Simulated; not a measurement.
## KNiF3: parallel and opposed starts

A self-consistent run ends on one state, which hangs on the start. Several orders of KNiF3 are therefore started and their energies compared.

Calculated with an electronic-structure code; LDA with U = 4.8 eV on Ni d; plane-wave spin-polarised DFT, collinear, default PAW files, self-consistent single point.

Report form: the programs' logs are mostly left out.

The database entry behind the starting cell differs from later determinations by our own check (about 0.35 % short), so it need not match the best structure at ambient conditions.

## 1. Set-up

The structure is cubic, space group Pm-3m (No. 221). The conventional cell has a = 4.000 Å, b = 4.000 Å, c = 4.000 Å, α = 90.00°, β = 90.00°, γ = 90.00°. Nearest to K lie 12 F at 2.83 Å. Ni has 6 F at 2.00 Å nearest. F has 2 Ni at 2.00 Å and 4 K at 2.83 Å nearest. Farther neighbours and most contacts between anions are not listed.

## 2. Run 1 (ferro +)

The first start has every moment pointing the same way.

input.yaml

```yaml
crystal:
  lattice:
    - [4.0, 0.0, 0.0]
    - [0.0, 4.0, 0.0]
    - [0.0, 0.0, 4.0]
  atoms:
    - { symbol: K, position: [0.0, 0.0, 0.0] }
    - { symbol: Ni, position: [0.5, 0.5, 0.5], spin: 2.0 }
    - { symbol: F, position: [0.5, 0.5, 0.0] }
    - { symbol: F, position: [0.0, 0.5, 0.5] }
    - { symbol: F, position: [0.5, 0.0, 0.5] }
magnetization:
  spin_polarized: true
kpoints:
  mp_grid: { grid: [8, 8, 8] }
hamiltonian:
  xc: lda
  hubbard:
    sites: [{ species: Ni, l: d, u_eff: 4.8 }]
    projectors: ortho-atomic
scf:
  occupations: { method: fermi_dirac, width: 0.02 }
checkpoint:
  write: ground.run
  compress: false
  write_wavefunctions: false
  write_every: 100000
```

Run with:

```
$ dft run input.yaml --threads 4 --pin off --max-ram 8192MiB --backend cpu --events-out ev --progress --plain --runs-dir out
```

Wall time 8.2 s (4 threads of Arm Neoverse V2, shared host); peak memory 0.83 GiB; 30 s of CPU time.

Site moment by atom:

```tsv
atom	site moment (μB)
K1	0.00
Ni2	1.73
F3	0.06
F4	0.06
F5	0.06
```

The run ends ferromagnetic, with moments up to 1.73 μB.

## 3. Start 2: antiferro q=(1/2,1/2,1/2) +−

Wavevectors q are in fractions of the reciprocal vectors of the first cell as typed.

Opposed moments come next; the k mesh has the same density, so that energies compare.

The shells start from the occupation matrices of the lowest run so far, in the hope that the orders share one orbital state.

The cell is doubled to 10 atoms to hold this order.

input.yaml

```yaml
crystal:
  lattice:
    - [8.0, 0.0, 0.0]
    - [4.0, 4.0, 0.0]
    - [4.0, 0.0, 4.0]
  atoms:
    - { symbol: K, position: [0.0, 0.0, 0.0] }
    - { symbol: K, position: [0.5, 0.0, 0.0] }
    - { symbol: Ni, position: [0.75, 0.5, 0.5], spin: 2.0 }
    - { symbol: Ni, position: [0.25, 0.5, 0.5], spin: -2.0 }
    - { symbol: F, position: [0.0, 0.5, 0.0] }
    - { symbol: F, position: [0.5, 0.5, 0.0] }
    - { symbol: F, position: [0.5, 0.5, 0.5] }
    - { symbol: F, position: [0.0, 0.5, 0.5] }
    - { symbol: F, position: [0.0, 0.0, 0.5] }
    - { symbol: F, position: [0.5, 0.0, 0.5] }
magnetization:
  spin_polarized: true
kpoints:
  mp_grid: { grid: [4, 8, 8] }
hamiltonian:
  xc: lda
  hubbard:
    occupation_matrices:
      a1_more:
        matrix:
          - [0.9975, 0.0, 0.0, 0.0, 0.0]
          - [0.0, 0.998, 0.0, 0.0, 0.0]
          - [0.0, 0.0, 0.998, 0.0, 0.0]
          - [0.0, 0.0, 0.0, 0.9975, 0.0]
          - [0.0, 0.0, 0.0, 0.0, 0.998]
      a1_less:
        matrix:
          - [0.1265, 0.0, 0.0, 0.0, 0.0]
          - [0.0, 0.998, 0.0, 0.0, 0.0]
          - [0.0, 0.0, 0.998, 0.0, 0.0]
          - [0.0, 0.0, 0.0, 0.1265, 0.0]
          - [0.0, 0.0, 0.0, 0.0, 0.998]
    sites:
      - { site: 2, l: d, u_eff: 4.8, starting_ns: [{ spin: up, occupation_matrix: a1_more }, { spin: down, occupation_matrix: a1_less }] }
      - { site: 3, l: d, u_eff: 4.8, starting_ns: [{ spin: up, occupation_matrix: a1_less }, { spin: down, occupation_matrix: a1_more }] }
    projectors: ortho-atomic
scf:
  occupations: { method: fermi_dirac, width: 0.02 }
  lower_state_search: "off"
checkpoint:
  write: ground.run
  compress: false
  write_wavefunctions: false
  write_every: 100000
```

The job ended after 3.4 s (4 threads; peak memory 0.64 GiB).

Site moment by atom:

```tsv
atom	site moment (μB)
K1	0.00
K2	0.00
Ni3	1.67
Ni4	-1.67
F5	0.00
F6	0.00
F7	0.00
F8	0.00
F9	0.00
F10	0.00
```

The run ends antiferromagnetic, with moments up to 1.67 μB, 21.6 meV an atom below the first run in free energy.

## 4. Run 3 (antiferro q=(0,1/2,1/2) +−)

A self-consistent run from these starting moments shows which magnetic state they lead to.

The shells start from the occupation matrices of the lowest run so far, in the hope that the orders share one orbital state.

This order needs a doubled cell of 10 atoms.

This run holds the same structure in another cell (a 8.000 → 4.000 Å, b 5.657 → 8.000 Å, α 60.0 → 45.0°, β 45.0 → 90.0°, γ 45.0 → 90.0°).

input.yaml

```yaml
crystal:
  lattice:
    - [4.0, 0.0, 0.0]
    - [0.0, 8.0, 0.0]
    - [0.0, 4.0, 4.0]
  atoms:
    - { symbol: K, position: [0.0, 0.0, 0.0] }
    - { symbol: K, position: [0.0, 0.5, 0.0] }
    - { symbol: Ni, position: [0.5, 0.0, 0.5], spin: 2.0 }
    - { symbol: Ni, position: [0.5, 0.5, 0.5], spin: -2.0 }
    - { symbol: F, position: [0.5, 0.25, 0.0] }
    - { symbol: F, position: [0.5, 0.75, 0.0] }
    - { symbol: F, position: [0.0, 0.0, 0.5] }
    - { symbol: F, position: [0.0, 0.5, 0.5] }
    - { symbol: F, position: [0.5, 0.75, 0.5] }
    - { symbol: F, position: [0.5, 0.25, 0.5] }
magnetization:
  spin_polarized: true
kpoints:
  mp_grid: { grid: [8, 4, 8] }
hamiltonian:
  xc: lda
  hubbard:
    occupation_matrices:
      a1_more:
        matrix:
          - [0.9934, 0.0, 0.0, 0.0, 0.0]
          - [0.0, 0.998, 0.0, 0.0, 0.0]
          - [0.0, 0.0, 0.998, 0.0, 0.0]
          - [0.0, 0.0, 0.0, 0.9934, 0.0]
          - [0.0, 0.0, 0.0, 0.0, 0.998]
      a1_less:
        matrix:
          - [0.1479, 0.0, 0.0, 0.0, 0.0]
          - [0.0, 0.9979, 0.0, 0.0, 0.0]
          - [0.0, 0.0, 0.9979, 0.0, 0.0]
          - [0.0, 0.0, 0.0, 0.1479, 0.0]
          - [0.0, 0.0, 0.0, 0.0, 0.9979]
    sites:
      - { site: 2, l: d, u_eff: 4.8, starting_ns: [{ spin: up, occupation_matrix: a1_more }, { spin: down, occupation_matrix: a1_less }] }
      - { site: 3, l: d, u_eff: 4.8, starting_ns: [{ spin: up, occupation_matrix: a1_less }, { spin: down, occupation_matrix: a1_more }] }
    projectors: ortho-atomic
scf:
  occupations: { method: fermi_dirac, width: 0.02 }
  lower_state_search: "off"
checkpoint:
  write: ground.run
  compress: false
  write_wavefunctions: false
  write_every: 100000
```

Elapsed: 11 s, on 4 threads; peak memory 0.85 GiB; 41 s of CPU time.

Site moment by atom:

```tsv
atom	site moment (μB)
K1	0.00
K2	0.00
Ni3	1.69
Ni4	-1.69
F5	0.00
F6	0.00
F7	0.06
F8	-0.06
F9	0.00
F10	0.00
```

The run ends antiferromagnetic, with moments up to 1.69 μB, 14.9 meV an atom below the first run in free energy.

## 5. Order 4, typed as antiferro q=(0,0,1/2) +−

The shells start from the occupation matrices of the lowest run so far, in the hope that the orders share one orbital state.

The cell is doubled to 10 atoms to hold this order.

This run holds the same structure in another cell (b 8.000 → 4.000 Å, c 5.657 → 8.000 Å, α 45.0 → 90.0°).

input.yaml, the sections that differ from step 4:

```yaml
crystal:
  lattice:
    - [4.0, 0.0, 0.0]
    - [0.0, 4.0, 0.0]
    - [0.0, 0.0, 8.0]
  atoms:
    - { symbol: K, position: [0.0, 0.0, 0.0] }
    - { symbol: K, position: [0.0, 0.0, 0.5] }
    - { symbol: Ni, position: [0.5, 0.5, 0.25], spin: 2.0 }
    - { symbol: Ni, position: [0.5, 0.5, 0.75], spin: -2.0 }
    - { symbol: F, position: [0.5, 0.5, 0.0] }
    - { symbol: F, position: [0.5, 0.5, 0.5] }
    - { symbol: F, position: [0.0, 0.5, 0.25] }
    - { symbol: F, position: [0.0, 0.5, 0.75] }
    - { symbol: F, position: [0.5, 0.0, 0.25] }
    - { symbol: F, position: [0.5, 0.0, 0.75] }
kpoints:
  mp_grid: { grid: [8, 8, 4] }
# magnetization, hamiltonian, scf, checkpoint: as in step 4
```

Wall time 10 s (4 threads); peak memory 0.84 GiB; 40 s of CPU time.

The run ends antiferromagnetic, with moments up to 1.71 μB, 7.73 meV an atom below the first run in free energy.

## 6. Order 5, typed as ferro +

An open shell under U can end in several orbital states, so this order is run again from the occupation matrices of the lowest run so far.

input.yaml

```yaml
crystal:
  lattice:
    - [4.0, 0.0, 0.0]
    - [0.0, 4.0, 0.0]
    - [0.0, 0.0, 4.0]
  atoms:
    - { symbol: K, position: [0.0, 0.0, 0.0] }
    - { symbol: Ni, position: [0.5, 0.5, 0.5], spin: 2.0 }
    - { symbol: F, position: [0.5, 0.5, 0.0] }
    - { symbol: F, position: [0.0, 0.5, 0.5] }
    - { symbol: F, position: [0.5, 0.0, 0.5] }
magnetization:
  spin_polarized: true
kpoints:
  mp_grid: { grid: [8, 8, 8] }
hamiltonian:
  xc: lda
  hubbard:
    occupation_matrices:
      a1_more:
        matrix:
          - [0.9934, 0.0, 0.0, 0.0, 0.0]
          - [0.0, 0.998, 0.0, 0.0, 0.0]
          - [0.0, 0.0, 0.998, 0.0, 0.0]
          - [0.0, 0.0, 0.0, 0.9934, 0.0]
          - [0.0, 0.0, 0.0, 0.0, 0.998]
      a1_less:
        matrix:
          - [0.1479, 0.0, 0.0, 0.0, 0.0]
          - [0.0, 0.9979, 0.0, 0.0, 0.0]
          - [0.0, 0.0, 0.9979, 0.0, 0.0]
          - [0.0, 0.0, 0.0, 0.1479, 0.0]
          - [0.0, 0.0, 0.0, 0.0, 0.9979]
    sites:
      - { site: 1, l: d, u_eff: 4.8, starting_ns: [{ spin: up, occupation_matrix: a1_more }, { spin: down, occupation_matrix: a1_less }] }
    projectors: ortho-atomic
scf:
  occupations: { method: fermi_dirac, width: 0.02 }
  lower_state_search: "off"
checkpoint:
  write: ground.run
  compress: false
  write_wavefunctions: false
  write_every: 100000
```

Elapsed: 3 s, on 4 threads; peak memory 0.41 GiB.

The run ends ferromagnetic, with moments up to 1.73 μB.

It ends on the same state as the earlier run of this order.

## 7. Ranking

Lowest of the starts tried; no proof of the ground state. Ranking, by row:

```tsv
typed order	final state	order kept	energy over the lowest (meV an atom)	energy (meV a magnetic atom)	largest moment (μB)	net moment (μB a cell)	atoms
antiferro q=(1/2,1/2,1/2) +-	antiferromagnetic	yes	0	0	1.673	0	10
antiferro q=(0,1/2,1/2) +-	antiferromagnetic	yes	6.621	33.1	1.691	0	10
antiferro q=(0,0,1/2) +-	antiferromagnetic	yes	13.82	69.12	1.71	0	10
ferro +	ferromagnetic	yes	21.56	107.8	1.73	2	5
```

## 8. Do the couplings give these energies?

Couplings from a run on the lowest state (constrained moments), the nearest shells, then any above a tenth of the largest J:

```tsv
pair	distance (Å)	mean J (meV)	range within the shell (meV)
Ni–Ni	4.00	-8.21	0
Ni–Ni	5.66	-0.147	0
Ni–Ni	6.93	-0.00432	0
Ni–Ni	8.00	0.149	0
Ni–Ni	8.94	0.00193	0
Ni–Ni	9.80	-1.0e-5	0
```

With E = −Σ J e·e over ordered pairs, summed pair by pair out to 11.31 Å, the orders cost (meV a magnetic atom):

```tsv
typed order	self-consistent	from the couplings
antiferro q=(1/2,1/2,1/2) +-	0.0	0.0
antiferro q=(0,1/2,1/2) +-	33.1	30.5
antiferro q=(0,0,1/2) +-	69.1	63.3
ferro +	107.8	98.5
```

## 9. Summary of results

```json
{
 "lowest state found": "antiferromagnetic (typed antiferro q=(1/2,1/2,1/2) +−)",
 "largest site moment in that state": "1.67 μB",
 "net moment a cell in that state": "0 μB",
 "next state": "antiferromagnetic, 33.1 meV a magnetic atom higher"
}
```

What this shows: Of the runs that finished, the antiferromagnetic state from the start «antiferro q=(1/2,1/2,1/2) +−» lies lowest, with moments up to 1.67 μB, 33 meV a magnetic atom below the next, another antiferromagnetic state. The moments on Ni change by no more than 4 % between the orders, so they keep their size. The couplings rank the orders as the self-consistent runs do; the largest miss is 9.25 meV, on an order at 108 meV.

**Limits.** Only 4 distinct collinear end states were compared; further patterns, canted and longer-period orders are not in the ranking. The cell is a database entry; whether it is the phase that this substance takes at low temperature was not checked, so the results belong to this structure alone. The program's own search for lower states was off in the run that this rests on.

[Logs and program files are shortened in this print: banners, set-up blocks, solver, clock and traceback lines can be left out without a mark of their own.]

[Logs are printed without paths, hosts, clocks, repeated set-up lines and the standing remarks that a program may print on its own settings, such as how far it seeks lower states.]

[Hosts, paths, dates, database ids (printed as entryN), source tags and the programs' standing remarks are cut or masked in the printed files.]

[Where a cell is said to come from a database of computed structures, the database is the Materials Project.]
